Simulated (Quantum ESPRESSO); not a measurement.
# E(M) of Mn3ZnC

How stiff is the total moment of Mn3ZnC, and does E(M) have further minima?

Calculated with Quantum ESPRESSO 7.5; PBEsol; plane waves with GBRV 1.5 PBEsol potentials, no spin-orbit coupling.

### 1. The starting structure

It takes space group Pm-3m (No. 221, cubic). Conventional cell: a = 3.876 Å, b = 3.876 Å, c = 3.876 Å, α = 90.00°, β = 90.00°, γ = 90.00°. Mn has 2 C at 1.94 Å and 8 Mn at 2.74 Å and 4 Zn at 2.74 Å nearest. Nearest to Zn lie 12 Mn at 2.74 Å. Nearest to C lie 6 Mn at 1.94 Å. Farther neighbours are not listed.

The cell comes from Materials Project 2023-11-01, a database of computed structures, and need not be the stable phase.

### 2. No moment imposed

Input file pw.in:

```
&CONTROL
  calculation = 'scf'
  prefix = 'pwscf'
  outdir = './tmp'
  pseudo_dir = './pseudo'
  disk_io = 'nowf'
/
&SYSTEM
  ibrav = 0
  celldm(1) = 8
  nat = 5
  ntyp = 3
  ecutwfc = 40
  ecutrho = 280
  nbnd = 50
  occupations = 'smearing'
  smearing = 'fd'
  degauss = 0.00999582
  nspin = 2
  starting_magnetization(1) = 0.2333
  starting_magnetization(2) = 0
  starting_magnetization(3) = 0
/
&ELECTRONS
  conv_thr = 1d-08
  electron_maxstep = 150
  mixing_beta = 0.3
/
ATOMIC_SPECIES
Mn     54.9380 mn_pbesol_v1.5.uspp.F.UPF
Zn     65.3800 zn_pbesol_v1.uspp.F.UPF
C      12.0110 c_pbesol_v1.2.uspp.F.UPF
CELL_PARAMETERS alat
   0.9154629394817    0.0000000000000    0.0000000000000
   0.0000000000000    0.9154629394817    0.0000000000000
   0.0000000000000    0.0000000000000    0.9154629394817
ATOMIC_POSITIONS crystal
Mn      0.0000000000    0.5000000000    0.5000000000
Mn      0.5000000000    0.5000000000    0.0000000000
Mn      0.5000000000    0.0000000000    0.5000000000
Zn      0.0000000000    0.0000000000    0.0000000000
C       0.5000000000    0.5000000000    0.5000000000
K_POINTS automatic
8 8 8 0 0 0
```

Command:

```
> OMP_NUM_THREADS=1 mpirun -n 2 pw.x -nk 2 -in pw.in > pw.out
```

The log of the run:

```text
Program PWSCF v.7.5 starts

     Message from routine setup:
     using ibrav=0 with symmetry is DISCOURAGED, use correct ibrav instead

     K-points division:     npool     =       2
     Subspace diagonalization in iterative solution of the eigenvalue problem:

     G-vector sticks info
     --------------------
     sticks:   dense  smooth     PW     G-vecs:    dense   smooth      PW
     Sum        1201     673    213                31103    13397    2325

     Using Slab Decomposition

     bravais-lattice index     =            0
     lattice parameter (alat)  =       8.0000  a.u.
     unit-cell volume          =     392.8188 (a.u.)^3
     number of atoms/cell      =            5
     number of atomic types    =            3
     number of electrons       =        69.00
     number of Kohn-Sham states=           50
     kinetic-energy cutoff     =      40.0000  Ry
     charge density cutoff     =     280.0000  Ry
     scf convergence threshold =      1.0E-08
     mixing beta               =       0.3000
     number of iterations used =            8  plain     mixing
     Exchange-correlation= SLA  PW   PSX  PSC
                           (   1   4  10   8   0   0   0)

     celldm(1)=   8.000000  celldm(2)=   0.000000  celldm(3)=   0.000000
     celldm(4)=   0.000000  celldm(5)=   0.000000  celldm(6)=   0.000000

     crystal axes: (cart. coord. in units of alat)
               a(1) = (   0.915463   0.000000   0.000000 )
               a(2) = (   0.000000   0.915463   0.000000 )
               a(3) = (   0.000000   0.000000   0.915463 )

     reciprocal axes: (cart. coord. in units 2 pi/alat)
               b(1) = (  1.092344  0.000000  0.000000 )
               b(2) = (  0.000000  1.092344  0.000000 )
               b(3) = (  0.000000  0.000000  1.092344 )

     PseudoPot. # 1 for Mn read from file:
     mn_pbesol_v1.5.uspp.F.UPF
     Pseudo is Ultrasoft + core correction, Zval = 15.0
     Generated by new atomic code, or converted to UPF format
     Using radial grid of  859 points,  6 beta functions with:
                l(1) =   0
                l(2) =   0
                l(3) =   1
                l(4) =   1
                l(5) =   2
                l(6) =   2
     Q(r) pseudized with  8 coefficients,  rinner =    0.950   0.950   0.950
                                                       0.950   0.950

     PseudoPot. # 2 for Zn read from file:
     zn_pbesol_v1.uspp.F.UPF
     Pseudo is Ultrasoft, Zval = 20.0
     Generated by new atomic code, or converted to UPF format
     Using radial grid of  943 points,  6 beta functions with:
                l(1) =   0
                l(2) =   0
                l(3) =   1
                l(4) =   1
                l(5) =   2
                l(6) =   2
     Q(r) pseudized with  8 coefficients,  rinner =    1.100   1.100   1.100
                                                       1.100   1.100

     PseudoPot. # 3 for C  read from file:
     c_pbesol_v1.2.uspp.F.UPF
     Pseudo is Ultrasoft + core correction, Zval =  4.0
     Generated by new atomic code, or converted to UPF format
     Using radial grid of  721 points,  4 beta functions with:
                l(1) =   0
                l(2) =   0
                l(3) =   1
                l(4) =   1
     Q(r) pseudized with  8 coefficients,  rinner =    1.100   1.100   1.100

     atomic species   valence    mass     pseudopotential
     Mn               15.00    54.93800     Mn( 1.00)
     Zn               20.00    65.38000     Zn( 1.00)
     C                 4.00    12.01100     C ( 1.00)

     Starting magnetic structure
     atomic species   magnetization
     Mn              0.233
     Zn              0.000
     C               0.000

     48 Sym. Ops., with inversion, found

   Cartesian axes

     site n.     atom                  positions (alat units)
         1        Mn     tau(   1) = (   0.0000000   0.4577315   0.4577315  )
         2        Mn     tau(   2) = (   0.4577315   0.4577315   0.0000000  )
         3        Mn     tau(   3) = (   0.4577315   0.0000000   0.4577315  )
         4        Zn     tau(   4) = (   0.0000000   0.0000000   0.0000000  )
         5        C      tau(   5) = (   0.4577315   0.4577315   0.4577315  )

     number of k points=    35  Fermi-Dirac smearing, width (Ry)=  0.0100
                       cart. coord. in units 2pi/alat
        k(    1) = (   0.0000000   0.0000000   0.0000000), wk =   0.0019531
        k(    2) = (   0.0000000   0.0000000   0.1365429), wk =   0.0117188
        k(    3) = (   0.0000000   0.0000000   0.2730859), wk =   0.0117188
        k(    4) = (   0.0000000   0.0000000   0.4096288), wk =   0.0117188
        k(    5) = (   0.0000000   0.0000000  -0.5461718), wk =   0.0058594
        [... 30 further k-points ...]

     Dense  grid:    31103 G-vectors     FFT dimensions: (  40,  40,  40)

     Smooth grid:    13397 G-vectors     FFT dimensions: (  30,  30,  30)

     Check: negative core charge=   -0.000057
     Generating pointlists ...
     new r_m :   0.1888 (alat units)  1.5105 (a.u.) for type    1
     new r_m :   0.2670 (alat units)  2.1362 (a.u.) for type    2
     new r_m :   0.1888 (alat units)  1.5105 (a.u.) for type    3

     Initial potential from superposition of free atoms

     starting charge      67.4996, renormalised to      69.0000
     Starting wfcs are   56 randomized atomic wfcs

     Self-consistent Calculation

     iteration #  1     ecut=    40.00 Ry     beta= 0.30
     Davidson diagonalization with overlap
     ethr =  1.00E-02,  avg # of iterations =  2.9

     total energy              =   -1095.16368528 Ry
     estimated scf accuracy    <      25.94686923 Ry

     total magnetization       =     7.25 Bohr mag/cell
     absolute magnetization    =     7.52 Bohr mag/cell

     iteration #  2     ecut=    40.00 Ry     beta= 0.30
     Davidson diagonalization with overlap
     ethr =  1.00E-02,  avg # of iterations =  2.4

     total energy              =   -1105.52115948 Ry
     estimated scf accuracy    <      13.91799601 Ry

     total magnetization       =     6.03 Bohr mag/cell
     absolute magnetization    =     6.37 Bohr mag/cell

     iteration #  3     ecut=    40.00 Ry     beta= 0.30
     Davidson diagonalization with overlap
     ethr =  1.00E-02,  avg # of iterations =  2.0

     total energy              =   -1106.06789579 Ry
     estimated scf accuracy    <       2.27847991 Ry

     total magnetization       =     7.50 Bohr mag/cell
     absolute magnetization    =     8.19 Bohr mag/cell

     [... further iterations left out ...]

     iteration # 13     ecut=    40.00 Ry     beta= 0.30
     Davidson diagonalization with overlap
     ethr =  1.08E-08,  avg # of iterations =  2.0

     total energy              =   -1105.96897653 Ry
     estimated scf accuracy    <       0.00001464 Ry

     total magnetization       =     6.75 Bohr mag/cell
     absolute magnetization    =     7.49 Bohr mag/cell

     iteration # 14     ecut=    40.00 Ry     beta= 0.30
     Davidson diagonalization with overlap
     ethr =  1.08E-08,  avg # of iterations =  2.1

     total energy              =   -1105.96898203 Ry
     estimated scf accuracy    <       0.00000107 Ry

     total magnetization       =     6.74 Bohr mag/cell
     absolute magnetization    =     7.48 Bohr mag/cell

     iteration # 15     ecut=    40.00 Ry     beta= 0.30
     Davidson diagonalization with overlap
     ethr =  1.56E-09,  avg # of iterations =  2.0

     total energy              =   -1105.96898231 Ry
     estimated scf accuracy    <       0.00000003 Ry

     total magnetization       =     6.74 Bohr mag/cell
     absolute magnetization    =     7.48 Bohr mag/cell

     iteration # 16     ecut=    40.00 Ry     beta= 0.30
     Davidson diagonalization with overlap
     ethr =  4.23E-11,  avg # of iterations =  2.0

     Magnetic moment per site  (integrated on atomic sphere of radius R)
     atom   1 (R=0.189)  charge= 11.9720  magn=  2.0283
     atom   2 (R=0.189)  charge= 11.9720  magn=  2.0283
     atom   3 (R=0.189)  charge= 11.9720  magn=  2.0283
     atom   4 (R=0.267)  charge= 18.9107  magn= -0.0707
     atom   5 (R=0.189)  charge=  3.0507  magn= -0.1684

     End of self-consistent calculation

     [... lines left out ...]
     the Fermi energy is    15.6056 ev

!    total energy              =   -1105.96898234 Ry
     estimated scf accuracy    <          2.3E-09 Ry
     smearing contrib. (-TS)   =      -0.01728767 Ry
     internal energy E=F+TS    =   -1105.95169468 Ry

     The total energy is F=E-TS. E is the sum of the following terms:
     one-electron contribution =    -639.75623292 Ry
     hartree contribution      =     353.56527739 Ry
     xc contribution           =    -124.30935331 Ry
     ewald contribution        =    -695.45138583 Ry

     total magnetization       =     6.74 Bohr mag/cell
     absolute magnetization    =     7.48 Bohr mag/cell

     convergence has been achieved in  16 iterations

=------------------------------------------------------------------------------=
   JOB DONE.
=------------------------------------------------------------------------------=
```

Run time: 88 s. Hardware: 2 MPI ranks of Intel Xeon Platinum 8375C at 2.90GHz (Ice Lake), shared host; peak memory 0.31 GiB.

Spin moment in the atom's sphere by atom:

| atom | spin moment in the atom's sphere (μB) |
| --- | --- |
| Mn1 | 2.03 |
| Mn2 | 2.03 |
| Mn3 | 2.03 |
| Zn4 | -0.07 |
| C5 | -0.17 |

Numbers from this step:

```
smearing term TS       : 0.2352 eV
magnetization          : 6.743 μB
absolute magnetization : 7.477 μB
final state            : ferromagnetic
```

### 3. Moment fixed at 0 μB

The two spin channels are filled to separate Fermi energies, so that the total moment meets the target. Half of the up one less the down one is the slope dE/dM.

Changes to pw.in since step 2:

```diff
@@ -19,5 +19,6 @@
   nspin = 2
-  starting_magnetization(1) = 0.2333
+  starting_magnetization(1) = 0.0117
   starting_magnetization(2) = 0
   starting_magnetization(3) = 0
+  tot_magnetization = 0
 /
```

The log of the run:

```text
     [... lines left out ...]
Program PWSCF v.7.5 starts
     [... lines left out ...]
     number of atoms/cell      =            5
     [... lines left out ...]
     number of electrons       =        69.00 (up:  34.50, down:  34.50)
     number of Kohn-Sham states=           50
     kinetic-energy cutoff     =      40.0000  Ry
     charge density cutoff     =     280.0000  Ry
     scf convergence threshold =      1.0E-08
     [... lines left out ...]
     48 Sym. Ops., with inversion, found
     [... lines left out ...]
     number of k points=    35  Fermi-Dirac smearing, width (Ry)=  0.0100
     [... lines left out ...]
     iteration # 14     ecut=    40.00 Ry     beta= 0.30
     [... lines left out ...]
     Magnetic moment per site  (integrated on atomic sphere of radius R)
     atom   1 (R=0.189)  charge= 11.9478  magn=  0.0000
     atom   2 (R=0.189)  charge= 11.9478  magn=  0.0000
     atom   3 (R=0.189)  charge= 11.9478  magn=  0.0000
     atom   4 (R=0.267)  charge= 18.8929  magn= -0.0000
     atom   5 (R=0.189)  charge=  3.0400  magn=  0.0000
     [... lines left out ...]
     the spin up/dw Fermi energies are    15.2856   15.2858 ev
!    total energy              =   -1105.91617612 Ry
     estimated scf accuracy    <          8.6E-09 Ry
     smearing contrib. (-TS)   =      -0.03953864 Ry
     [... lines left out ...]
     total magnetization       =    -0.00 Bohr mag/cell
     absolute magnetization    =     0.00 Bohr mag/cell
     convergence has been achieved in  14 iterations
```

Elapsed: 78 s, on 2 MPI ranks; peak memory 0.34 GiB.

This step gave:

```yaml
magnetization: 0 μB
absolute_magnetization: 0 μB
half_the_difference_of_the_two_fermi_energies: -0.1 meV
largest_moment: 0 μB
```

### 4. Moment fixed at 1.138 μB

Changes to pw.in since step 3:

```diff
@@ -19,6 +19,6 @@
   nspin = 2
-  starting_magnetization(1) = 0.0117
+  starting_magnetization(1) = 0.0253
   starting_magnetization(2) = 0
   starting_magnetization(3) = 0
-  tot_magnetization = 0
+  tot_magnetization = 1.138
 /
```

The log of the run:

```text
     [... lines left out ...]
Program PWSCF v.7.5 starts
     [... lines left out ...]
     number of atoms/cell      =            5
     [... lines left out ...]
     number of electrons       =        69.00 (up:  35.07, down:  33.93)
     number of Kohn-Sham states=           50
     kinetic-energy cutoff     =      40.0000  Ry
     charge density cutoff     =     280.0000  Ry
     scf convergence threshold =      1.0E-08
     [... lines left out ...]
     48 Sym. Ops., with inversion, found
     [... lines left out ...]
     number of k points=    35  Fermi-Dirac smearing, width (Ry)=  0.0100
     [... lines left out ...]
     iteration # 16     ecut=    40.00 Ry     beta= 0.30
     [... lines left out ...]
     Magnetic moment per site  (integrated on atomic sphere of radius R)
     atom   1 (R=0.189)  charge= 11.9485  magn=  0.3602
     atom   2 (R=0.189)  charge= 11.9485  magn=  0.3602
     atom   3 (R=0.189)  charge= 11.9485  magn=  0.3602
     atom   4 (R=0.267)  charge= 18.8929  magn= -0.0186
     atom   5 (R=0.189)  charge=  3.0405  magn= -0.0339
     [... lines left out ...]
     the spin up/dw Fermi energies are    15.1877   15.3705 ev
!    total energy              =   -1105.92027823 Ry
     estimated scf accuracy    <          3.5E-09 Ry
     smearing contrib. (-TS)   =      -0.03755050 Ry
     [... lines left out ...]
     total magnetization       =     1.14 Bohr mag/cell
     absolute magnetization    =     1.33 Bohr mag/cell
     convergence has been achieved in  16 iterations
```

Elapsed: 82 s, on 2 MPI ranks; peak memory 0.34 GiB; 2.7 min of CPU time.

Spin moment in the atom's sphere by atom:

| atom | spin moment in the atom's sphere (μB) |
| --- | --- |
| Mn1 | 0.360 |
| Mn2 | 0.360 |
| Mn3 | 0.360 |
| Zn4 | -0.019 |
| C5 | -0.034 |

This step gave:

```
magnetization                                 : 1.138 μB
absolute magnetization                        : 1.327 μB
half the difference of the two Fermi energies : -91.4 meV
```

### 5. Moment fixed at 2.276 μB

Changes to pw.in since step 4:

```diff
@@ -14,3 +14,3 @@
   ecutrho = 280
-  nbnd = 50
+  nbnd = 51
   occupations = 'smearing'
@@ -19,6 +19,6 @@
   nspin = 2
-  starting_magnetization(1) = 0.0253
+  starting_magnetization(1) = 0.0506
   starting_magnetization(2) = 0
   starting_magnetization(3) = 0
-  tot_magnetization = 1.138
+  tot_magnetization = 2.276
 /
```

The log of the run:

```text
     [... lines left out ...]
Program PWSCF v.7.5 starts
     [... lines left out ...]
     number of atoms/cell      =            5
     [... lines left out ...]
     number of electrons       =        69.00 (up:  35.64, down:  33.36)
     number of Kohn-Sham states=           51
     kinetic-energy cutoff     =      40.0000  Ry
     charge density cutoff     =     280.0000  Ry
     scf convergence threshold =      1.0E-08
     [... lines left out ...]
     48 Sym. Ops., with inversion, found
     [... lines left out ...]
     number of k points=    35  Fermi-Dirac smearing, width (Ry)=  0.0100
     [... lines left out ...]
     iteration # 16     ecut=    40.00 Ry     beta= 0.30
     [... lines left out ...]
     Magnetic moment per site  (integrated on atomic sphere of radius R)
     atom   1 (R=0.189)  charge= 11.9504  magn=  0.7095
     atom   2 (R=0.189)  charge= 11.9504  magn=  0.7095
     atom   3 (R=0.189)  charge= 11.9504  magn=  0.7095
     atom   4 (R=0.267)  charge= 18.8933  magn= -0.0316
     atom   5 (R=0.189)  charge=  3.0414  magn= -0.0654
     [... lines left out ...]
     the spin up/dw Fermi energies are    15.1352   15.4175 ev
!    total energy              =   -1105.93025963 Ry
     estimated scf accuracy    <          1.9E-09 Ry
     smearing contrib. (-TS)   =      -0.03391916 Ry
     [... lines left out ...]
     total magnetization       =     2.28 Bohr mag/cell
     absolute magnetization    =     2.61 Bohr mag/cell
     convergence has been achieved in  16 iterations
```

The job ended after 82 s (2 MPI ranks; peak memory 0.34 GiB).

Numbers from this step:

- magnetization: 2.276 μB
- absolute magnetization: 2.607 μB
- half the difference of the two Fermi energies: -141.2 meV
- largest moment: 0.7095 μB

### 6. The curve

The runs not shown differ in the target, the start and the number of states alone. The point at 6.74 μB is the free run, entered with slope zero.

Energy over the lowest against total spin moment:

| total spin moment (μB a cell) | energy over the lowest (meV a cell) |
| --- | --- |
| 0.00 | 718 |
| 1.14 | 663 |
| 2.28 | 527 |
| 3.41 | 355 |
| 4.55 | 185 |
| 5.69 | 54.7 |
| 6.74 | 0 |
| 6.83 | 0.542 |
| 7.96 | 139 |
| 9.10 | 469 |

The dE/dM by total spin moment:

| total spin moment (μB a cell) | dE/dM (meV/μB) |
| --- | --- |
| 0.00 | -0.120 |
| 1.14 | -91.4 |
| 2.28 | -141 |
| 3.41 | -156 |
| 4.55 | -137 |
| 5.69 | -88.3 |
| 6.74 | 0 |
| 6.83 | 13.2 |
| 7.96 | 213 |
| 9.10 | 386 |

Table of largest site moment by total spin moment:

| total spin moment (μB a cell) | largest site moment (μB) |
| --- | --- |
| 0.00 | 3.2e-5 |
| 1.14 | 0.360 |
| 2.28 | 0.710 |
| 3.41 | 1.05 |
| 4.55 | 1.38 |
| 5.69 | 1.72 |
| 6.74 | 2.03 |
| 6.83 | 2.05 |
| 7.96 | 2.36 |
| 9.10 | 2.64 |

### 7. Summary of results

```json
{
 "moment of the free run": "6.74 μB a cell",
 "energy at zero total moment": "718 meV a cell over the lowest",
 "ΔE/ΔM² from the lowest point to 7.96 and to 5.69 μB": "93 and 49 meV/μB²"
}
```

At zero total moment the site moments vanish, so the 718 meV a cell is the energy of forming them. The points show one minimum alone. All runs start parallel; opposed orders may lie lower. Energies are free energies at an electronic temperature of 1580 K, which lowers moments and differences where the moments are itinerant.

[Logs and program files are shortened in this print: banners, set-up blocks, solver, clock and traceback lines can be left out without a mark of their own.]

[Logs are printed without paths, hosts, clocks, repeated set-up lines and the standing remarks that a program may print on its own settings, such as how far it seeks lower states.]

[Hosts, paths, dates, database ids (printed as entryN), source tags and the programs' standing remarks are cut or masked in the printed files.]

[Where a cell is said to come from a database of computed structures, the database is the Materials Project.]
